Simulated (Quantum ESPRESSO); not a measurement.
## Gd2O3 (P-3m1): zone-centre phonons

Aim: the zone-centre modes of Gd2O3 (P-3m1).

Main program and level: Quantum ESPRESSO 7.5; DFT PBEsol, scalar-relativistic, plane waves, PseudoDojo norm-conserving, 4f in core pseudopotentials.

## (1) The structure

It takes space group P-3m1 (No. 164, trigonal). Conventional cell: a = 3.729 Å, b = 3.729 Å, c = 5.894 Å, α = 90.00°, β = 90.00°, γ = 120.00°. Nearest to Gd lie 7 O at 2.24 to 2.60 Å. Nearest to O lie 6 Gd at 2.60 Å. O has 4 Gd at 2.24 to 2.34 Å nearest. Farther neighbours and most contacts between anions are not listed.

Coordinates:

```
Gd O
1.0
     3.72853    0.00000    0.00000
    -1.86426    3.22900    0.00000
     0.00000    0.00000    5.89413
Gd O
2 3
Direct
  0.66667 0.33333 0.75212
  0.33333 0.66667 0.24788
  0.00000 0.00000 0.00000
  0.66667 0.33333 0.35431
  0.33333 0.66667 0.64569
```

## (2) A first look

Before anything dear is run, a loose run with smearing shows whether this is a metal and how far the cell is from rest.

Contents of probe.in:

```
&CONTROL
  calculation = 'scf'
  prefix      = 'x'
  outdir      = './tmp'
  pseudo_dir  = './pseudo'
  tprnfor     = .true.
  tstress     = .true.
  verbosity   = 'high'
/
&SYSTEM
  ibrav       = 4
  celldm(1)   = 7.04589284
  celldm(3)   = 1.58082011
  nat         = 5
  ntyp        = 2
  ecutwfc     = 84.0
  input_dft   = 'pbesol'
  occupations = 'smearing'
  smearing    = 'gaussian'
  degauss     = 0.01
/
&ELECTRONS
  conv_thr         = 1.0d-07
  mixing_beta      = 0.7
  electron_maxstep = 100
/
ATOMIC_SPECIES
 Gd    157.2500  Gd.upf
 O      15.9990  O.upf
ATOMIC_POSITIONS crystal
 Gd     0.666666670   0.333333330   0.752123250
 Gd     0.333333330   0.666666670   0.247876750
 O      0.000000000   0.000000000   0.000000000
 O      0.666666670   0.333333330   0.354310870
 O      0.333333330   0.666666670   0.645689130
K_POINTS automatic
 6 6 4 0 0 0
```

Command:

```sh
OMP_NUM_THREADS=1 mpirun -n 4 pw.x -nk 4 -in probe.in > probe.out
```

The program printed:

```text
[banners, grids, parts of the stress and lines that vanish by symmetry left out]
Program PWSCF v.7.5
     IMPORTANT: XC functional enforced from input :
     Exchange-correlation= PBESOL
                           (   1   4  10   8   0   0   0)
[...]
kinetic-energy cutoff     =      84.0000  Ry
     charge density cutoff     =     336.0000  Ry
     scf convergence threshold =      1.0E-07
[...]
Exchange-correlation= PBESOL
                           (   1   4  10   8   0   0   0)
[...]
12 Sym. Ops., with inversion, found
[...]
(     0          1          0      )
                  (     0          0          1      )
[...]
(  0.0000000  1.0000000  0.0000000 )
                  (  0.0000000  0.0000000  1.0000000 )
[...]
(    -1         -1          0      )
[...]
( -0.8660254 -0.5000000  0.0000000 )
                  (  0.0000000  0.0000000  1.0000000 )
[...]
number of k points=    24  Gaussian smearing, width (Ry)=  0.0100
[...]
End of self-consistent calculation
[...]
the Fermi energy is    11.8201 ev
!    total energy              =    -265.78630181 Ry
[...]
convergence has been achieved in  13 iterations
[...]
atom    1 type  1   force =     0.00000000    0.00000000   -0.01693632
     atom    2 type  1   force =     0.00000000    0.00000000    0.01693632
     atom    3 type  2   force =    -0.00000000    0.00000000    0.00000000
     atom    4 type  2   force =     0.00000000    0.00000000   -0.00205714
     atom    5 type  2   force =     0.00000000    0.00000000    0.00205714
[...]
Total force =     0.024128     Total SCF correction =     0.000134
[...]
total   stress  (Ry/bohr**3)                   (kbar)     P=      -62.68
[...]
XML data file, charge density, pseudopotentials, collected wavefunctions

   JOB DONE.
```

Run time: 28 s. Hardware: 4 MPI ranks of Arm Neoverse V1, shared host; 1.9 min of CPU time.

Numbers from this step:

| Property | Result |
| --- | --- |
| volume per atom | 14.19 Å³ |
| pressure | -6.268 GPa |
| gap on the k-mesh | 4.001 eV |

A gap of 4.0 eV opens on this mesh, so the crystal is taken as an insulator; the start stands at -6.3 GPa.

## (3) Relaxation

The relaxation runs at a cutoff a fifth above that of the response, since stress converges more slowly with the basis than frequencies do. Forces and stress are brought to rest with tight thresholds.

Contents of relax.in:

```
&CONTROL
  calculation   = 'vc-relax'
  prefix        = 'x'
  outdir        = './tmp'
  pseudo_dir    = './pseudo'
  tprnfor       = .true.
  tstress       = .true.
  forc_conv_thr = 2.0d-05
  etot_conv_thr = 1.0d-07
  nstep         = 40
/
&SYSTEM
  ibrav       = 4
  celldm(1)   = 7.04589284
  celldm(3)   = 1.58082011
  nat         = 5
  ntyp        = 2
  ecutwfc     = 101
  input_dft   = 'pbesol'
  occupations = 'fixed'
  nbnd        = 22
/
&ELECTRONS
  conv_thr         = 1.0d-11
  mixing_beta      = 0.7
  electron_maxstep = 100
/
&IONS
/
&CELL
  press_conv_thr = 0.2
/
ATOMIC_SPECIES
 Gd    157.2500  Gd.upf
 O      15.9990  O.upf
ATOMIC_POSITIONS crystal
 Gd     0.666666670   0.333333330   0.752123250
 Gd     0.333333330   0.666666670   0.247876750
 O      0.000000000   0.000000000   0.000000000
 O      0.666666670   0.333333330   0.354310870
 O      0.333333330   0.666666670   0.645689130
K_POINTS automatic
 9 9 4 0 0 0
```

Command:

```sh
OMP_NUM_THREADS=1 mpirun -n 4 pw.x -nk 4 -in relax.in > relax.out
```

The program printed:

```text
[banners, grids, parts of the stress and lines that vanish by symmetry left out]
[banner, memory and clock lines left out]
Program PWSCF v.7.5

[...]
Exchange-correlation= PBESOL
                           (   1   4  10   8   0   0   0)
[...]
kinetic-energy cutoff     =     101.0000  Ry
     charge density cutoff     =     404.0000  Ry
     scf convergence threshold =      1.0E-11
[...]
energy convergence thresh.=      1.0E-07
     force convergence thresh. =      2.0E-05
     press convergence thresh. =      2.0E-01
     Exchange-correlation= PBESOL
                           (   1   4  10   8   0   0   0)
[...]
12 Sym. Ops., with inversion, found
[...]
number of k points=    43
[...]
End of self-consistent calculation
[...]
highest occupied, lowest unoccupied level (ev):     9.8196   13.8214
!    total energy              =    -265.78635857 Ry
[...]
convergence has been achieved in  35 iterations
[...]
atom    1 type  1   force =     0.00000000    0.00000000   -0.01686947
     atom    2 type  1   force =    -0.00000000   -0.00000000    0.01686947
     atom    3 type  2   force =     0.00000000    0.00000000    0.00000000
     atom    4 type  2   force =     0.00000000    0.00000000   -0.00208852
     atom    5 type  2   force =     0.00000000    0.00000000    0.00208852
     Total force =     0.024039     Total SCF correction =     0.000001
[...]
total   stress  (Ry/bohr**3)                   (kbar)     P=      -62.52
[...]
number of bfgs steps    =   0
[...]
CELL_PARAMETERS (alat=  7.04589284)
[...]
ATOMIC_POSITIONS (crystal)
Gd               0.6666666700        0.3333333300        0.7506087021
Gd               0.3333333300        0.6666666700        0.2493912979
O                0.0000000000        0.0000000000        0.0000000000
O                0.6666666700        0.3333333300        0.3541233620
[...]
New effective cutoffs (rho, wfc):  413.28  103.32
[...]
End of self-consistent calculation
[...]
highest occupied, lowest unoccupied level (ev):    10.2455   14.2561
!    total energy              =    -265.79051643 Ry
[...]
convergence has been achieved in  10 iterations
[...]
atom    1 type  1   force =     0.00000000   -0.00000000   -0.00011617
     atom    2 type  1   force =    -0.00000000    0.00000000    0.00011617
     atom    3 type  2   force =     0.00000000   -0.00000000    0.00000000
     atom    4 type  2   force =     0.00000000    0.00000000    0.00236449
     atom    5 type  2   force =     0.00000000    0.00000000   -0.00236449
     Total force =     0.003348     Total SCF correction =     0.000001
[...]
total   stress  (Ry/bohr**3)                   (kbar)     P=      -10.82
[...]
number of bfgs steps    =   1
[...]
CELL_PARAMETERS (alat=  7.04589284)
[...]
ATOMIC_POSITIONS (crystal)
[...]
New effective cutoffs (rho, wfc):  414.96  103.74
[...]
End of self-consistent calculation
[...]
highest occupied, lowest unoccupied level (ev):    10.3371   14.3575
!    total energy              =    -265.79064780 Ry
[...]
convergence has been achieved in  10 iterations
[...]
atom    1 type  1   force =    -0.00000000    0.00000000    0.00172700
     atom    2 type  1   force =    -0.00000000    0.00000000   -0.00172700
     atom    3 type  2   force =     0.00000000    0.00000000    0.00000000
[...]
convergence has been achieved in   8 iterations
[...]
Total force =     0.000151     Total SCF correction =     0.000001
[...]
total   stress  (Ry/bohr**3)                   (kbar)     P=       -0.03
[...]
number of bfgs steps    =   8
[...]
highest occupied, lowest unoccupied level (ev):    10.3525   14.3810
!    total energy              =    -265.79067761 Ry
[...]
convergence has been achieved in   8 iterations
[...]
Total force =     0.000111     Total SCF correction =     0.000000
[...]
total   stress  (Ry/bohr**3)                   (kbar)     P=       -0.00
[...]
number of bfgs steps    =   9
[...]
New effective cutoffs (rho, wfc):  415.27  103.90
[...]
highest occupied, lowest unoccupied level (ev):    10.3528   14.3814
!    total energy              =    -265.79067763 Ry
[...]
convergence has been achieved in   8 iterations
[...]
Total force =     0.000051     Total SCF correction =     0.000000
[...]
total   stress  (Ry/bohr**3)                   (kbar)     P=        0.00
[...]
number of bfgs steps    =  10
[...]
small trust_radius: resetting bfgs history
[...]
CELL_PARAMETERS (alat=  7.04589284)
[...]
ATOMIC_POSITIONS (crystal)
[...]
New effective cutoffs (rho, wfc):  415.27  103.90
[...]
End of self-consistent calculation
[...]
highest occupied, lowest unoccupied level (ev):    10.3527   14.3814
!    total energy              =    -265.79067763 Ry
[...]
convergence has been achieved in   5 iterations
[...]
atom    3 type  2   force =     0.00000000   -0.00000000   -0.00000000
     atom    4 type  2   force =     0.00000000    0.00000000    0.00000381
     atom    5 type  2   force =    -0.00000000   -0.00000000   -0.00000381
     Total force =     0.000023     Total SCF correction =     0.000001
[...]
total   stress  (Ry/bohr**3)                   (kbar)     P=       -0.01
[...]
bfgs converged in  12 scf cycles and  11 bfgs steps
[...]
End of BFGS Geometry Optimization
     Final enthalpy           =    -265.7906776313 Ry
     File ./tmp/x.bfgs deleted, as requested
[...]
CELL_PARAMETERS (alat=  7.04589284)
[...]
ATOMIC_POSITIONS (crystal)
[...]
O                0.6666666700        0.3333333300        0.3547655760
O                0.3333333300        0.6666666700        0.6452344240
[...]
Final scf calculation at the relaxed structure.
[...]
kinetic-energy cutoff     =     101.0000  Ry
     charge density cutoff     =     404.0000  Ry
     scf convergence threshold =      1.0E-13
[...]
press convergence thresh. =      2.0E-01
     Exchange-correlation= PBESOL
                           (   1   4  10   8   0   0   0)
[...]
12 Sym. Ops., with inversion, found
[...]
number of k points=    43
[...]
c_bands:  1 eigenvalues not converged
     c_bands:  1 eigenvalues not converged
     c_bands:  1 eigenvalues not converged
     c_bands:  1 eigenvalues not converged
     c_bands:  1 eigenvalues not converged
     c_bands:  1 eigenvalues not converged
[...]
End of self-consistent calculation
[...]
highest occupied, lowest unoccupied level (ev):    10.3527   14.3814
!    total energy              =    -265.79067216 Ry
[...]
convergence has been achieved in  29 iterations
[...]
atom    1 type  1   force =     0.00000000   -0.00000000    0.00001641
     atom    2 type  1   force =    -0.00000000   -0.00000000   -0.00001641
     atom    3 type  2   force =    -0.00000000    0.00000000   -0.00000000
     atom    4 type  2   force =     0.00000000    0.00000000    0.00000336
     atom    5 type  2   force =    -0.00000000   -0.00000000   -0.00000336
     Total force =     0.000024     Total SCF correction =     0.000000
[...]
total   stress  (Ry/bohr**3)                   (kbar)     P=       -0.00
[...]
XML data file, charge density, pseudopotentials, collected wavefunctions
```

Run time: 12 min. Hardware: 4 MPI ranks.

Relaxation path:

| step | energy less that of the first step (eV) | largest force (eV/Å) | pressure (GPa) | volume (Å³) |
| --- | --- | --- | --- | --- |
| 1 | 0.0000 | 0.4337 | -6.25 | 70.96 |
| 2 | -0.0566 | 0.0608 | -1.08 | 68.72 |
| 3 | -0.0584 | 0.0513 | -0.01 | 68.27 |
| 4 | -0.0586 | 0.0287 | 0.05 | 68.22 |
| 5 | -0.0587 | 0.0033 | 0.02 | 68.20 |
| 6 | -0.0588 | 0.0054 | 0.00 | 68.20 |
| 7 | -0.0588 | 0.0047 | 0.00 | 68.20 |
| 8 | -0.0588 | 0.0033 | -0.01 | 68.20 |
| 9 | -0.0588 | 0.0021 | 0.00 | 68.20 |
| 10 | -0.0588 | 0.0020 | 0.00 | 68.20 |
| 11 | -0.0588 | 0.0009 | 0.00 | 68.20 |
| 12 | -0.0588 | 0.0004 | 0.00 | 68.20 |
| 13 | -0.0587 | 0.0004 | 0.00 | 68.20 |

```csv
"conventional cell, symmetrised",before,after,change
a (Å),3.729,3.681,-1.3 %
b (Å),3.729,3.681,-1.3 %
c (Å),5.894,5.810,-1.4 %
volume (Å³/atom),14.19,13.64,-3.9 %
```

Final coordinates:

```
Gd O
1.0
     3.68136    0.00000    0.00000
    -1.84068    3.18815    0.00000
     0.00000    0.00000    5.81041
Gd O
2 3
Direct
  0.66667 0.33333 0.75089
  0.33333 0.66667 0.24911
  0.00000 0.00000 0.00000
  0.66667 0.33333 0.35477
  0.33333 0.66667 0.64523
```

The last row of the table of steps is pw.x's closing run on a basis chosen anew for the final cell, so its energy can jump.

Read from the output:

* volume per atom: 13.64 Å³
* pressure: 0 GPa
* gap on the k-mesh: 4.029 eV

The volume changes by -3.9 % from the cell with which this run began.

## (4) Ground state

Perturbation theory inherits every error of the wavefunctions, so the threshold is set near the limit of the arithmetic. With a gap, occupations are fixed, which also allows the response to an electric field.

Contents of scf.in:

```
&CONTROL
  calculation = 'scf'
  prefix      = 'x'
  outdir      = './tmp'
  pseudo_dir  = './pseudo'
  tprnfor     = .true.
  tstress     = .true.
/
&SYSTEM
  ibrav       = 4
  celldm(1)   = 6.95676931
  celldm(3)   = 1.57833065
  nat         = 5
  ntyp        = 2
  ecutwfc     = 84.0
  input_dft   = 'pbesol'
  occupations = 'fixed'
  nbnd        = 22
/
&ELECTRONS
  conv_thr         = 1.0d-12
  mixing_beta      = 0.7
  electron_maxstep = 100
/
ATOMIC_SPECIES
 Gd    157.2500  Gd.upf
 O      15.9990  O.upf
ATOMIC_POSITIONS crystal
 Gd     0.666666667   0.333333333   0.750893436
 Gd     0.333333333   0.666666667   0.249106564
 O      0.000000000   0.000000000   0.000000000
 O      0.666666667   0.333333333   0.354765576
 O      0.333333333   0.666666667   0.645234424
K_POINTS automatic
 9 9 4 0 0 0
```

Command:

```sh
OMP_NUM_THREADS=1 mpirun -n 4 pw.x -nk 4 -in scf.in > scf.out
```

The program printed:

```text
[banners, grids, parts of the stress and lines that vanish by symmetry left out]
[banner, memory and clock lines left out]
Program PWSCF v.7.5

[...]
Exchange-correlation= PBESOL
                           (   1   4  10   8   0   0   0)
[...]
kinetic-energy cutoff     =      84.0000  Ry
     charge density cutoff     =     336.0000  Ry
     scf convergence threshold =      1.0E-12
[...]
Exchange-correlation= PBESOL
                           (   1   4  10   8   0   0   0)
[...]
12 Sym. Ops., with inversion, found
[...]
number of k points=    43
[...]
End of self-consistent calculation
[...]
highest occupied, lowest unoccupied level (ev):    10.3527   14.3815
!    total energy              =    -265.79061790 Ry
[...]
convergence has been achieved in  35 iterations
[...]
atom    1 type  1   force =    -0.00000000   -0.00000000    0.00001632
     atom    2 type  1   force =    -0.00000000   -0.00000000   -0.00001632
     atom    3 type  2   force =     0.00000000    0.00000000    0.00000000
     atom    4 type  2   force =    -0.00000000   -0.00000000    0.00000092
     atom    5 type  2   force =    -0.00000000   -0.00000000   -0.00000092
     Total force =     0.000023     Total SCF correction =     0.000001
[...]
total   stress  (Ry/bohr**3)                   (kbar)     P=       -0.29
[...]
XML data file, charge density, pseudopotentials, collected wavefunctions
```

Wall time 1.8 min (4 MPI ranks).

This step gave:

| Quantity | Value |
| --- | --- |
| pressure | -0.02867 GPa |

The cell stands at -0.029 GPa, close enough for phonons.

(Part 1 of 4 ends here.)

[Host names and launcher messages were left out of these logs when they were recorded.]

[Logs are printed without paths, hosts, clocks, repeated set-up lines and the standing remarks that a program may print on its own settings, such as how far it seeks lower states.]

[Hosts, paths, dates, database ids (printed as entryN), source tags and the programs' standing remarks are cut or masked in the printed files.]
